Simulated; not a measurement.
Computed results, one entry a study.

```
! title: TiSe2 (P-3m1): Migdal–Eliashberg transition temperature
! method: DFT PBE, scalar-relativistic, plane waves, PAW
! program: unnamed code
! settings of one run: cutoff 420 eV, 9×9×4 k-mesh, Methfessel-Paxton occupations, smearing width 0.2 eV, 18×18×8 scattering mesh, 3×3×2 q-mesh
! cost: 8 runs, 5.6 min in all on 8 threads of Arm Neoverse V2, shared host (the runs of this entry)
! notes: The program’s warnings: phonon interpolation lacks quadrupole term. The crystal may be a metal at this level alone. The resistivity is not converged: the component that moves most changes by 45 % between the two finest meshes at 300 K. By the run’s own test λ is not converged in the fine mesh: it moves by 14 % between the two finest. The run’s transport test calls it not converged in the mesh; ρ(300 K) moves by 45 % in the component that moves most. In 1 of the runs shown, the last among them, the self-energy step met imaginary modes and the program fell back to plain Fourier phonons, a sign of a lattice near an instability that the q mesh may not hold. [rest of the remark cut]
! meshes: q 3×3×2, k 9×9×4, scattering 18×18×8
! coupling constant λ: 0.775
! log mean phonon energy ħω_log: 9.84 meV
! Allen–Dynes Tc at μ* = 0.1: 5.24 K
! Allen–Dynes Tc at μ* = 0.13: 4.16 K
! anisotropic Eliashberg Tc at μ* = 0.1: 6.37 K
! anisotropic Eliashberg Tc at μ* = 0.13: 5.27 K
CELL_PARAMETERS angstrom
3.54318 0.00000 0.00000
-1.77159 3.06849 0.00000
0.00000 0.00000 6.74829
ATOMIC_POSITIONS crystal
Ti 0.00000 0.00000 0.00000
Se 0.33333 0.66667 0.22909
Se 0.66667 0.33333 0.77091
```

[Logs are printed without paths, hosts, clocks, repeated set-up lines and the standing remarks that a program may print on its own settings, such as how far it seeks lower states.]

[Hosts, paths, dates, database ids (printed as entryN), source tags and the programs' standing remarks are cut or masked in the printed files.]
